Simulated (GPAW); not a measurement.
Planning a run of GPAW 26.7.0 on CaF2 (Fm-3m). The input:

```python
import json
import numpy as np
from gpaw.mpi import world
from gpaw.response.g0w0 import G0W0

gw = G0W0('full.gpw',
    filename='gw',
    kpts=[0, 5],
    bands=(10, 14),
    ecut=100,
    nbands=92,
    integrate_gamma='WS',
    ppa=True)
gw.calculate()
res = {mode: {k: v for k, v in r.items() if k != 'sigma_eskwn'}
       for mode, r in gw.all_results.items()}

if world.rank == 0:
    with open('result.json', 'w') as f:
        json.dump(res, f, default=lambda x: x.tolist())
```

```sh
mpirun -n 4 gpaw python run.py
```

The stored states that it reads are on a 4×4×4 mesh. It takes space group Fm-3m (No. 225, cubic). The conventional cell has a = 5.462 Å, b = 5.462 Å, c = 5.462 Å, α = 90.00°, β = 90.00°, γ = 90.00°. Ca has 8 F at 2.37 Å nearest. Nearest to F lie 4 Ca at 2.37 Å. Farther neighbours and most contacts between anions are not listed.

**Question.** Estimate wall time and host memory on 4 MPI ranks of Arm Neoverse V1, shared host.

It took 24 s; on shared hardware allow 12 s to 48 s. Peak host memory was 1.1 GiB.

The screening grows as filled bands × empty bands × pairs of k points, times the square of the screening basis for the matrix.

[Paths, hosts, dates, memory and timing lines, banners, echoed tables and standing remarks are left out of the program output.]

[Logs are printed without paths, hosts, clocks, repeated set-up lines and the standing remarks that a program may print on its own settings, such as how far it seeks lower states.]

[Runs of the session that timed out or met a known fault of the program may be left out.]

[Hosts, paths, dates, database ids (printed as entryN), source tags and the programs' standing remarks are cut or masked in the printed files.]
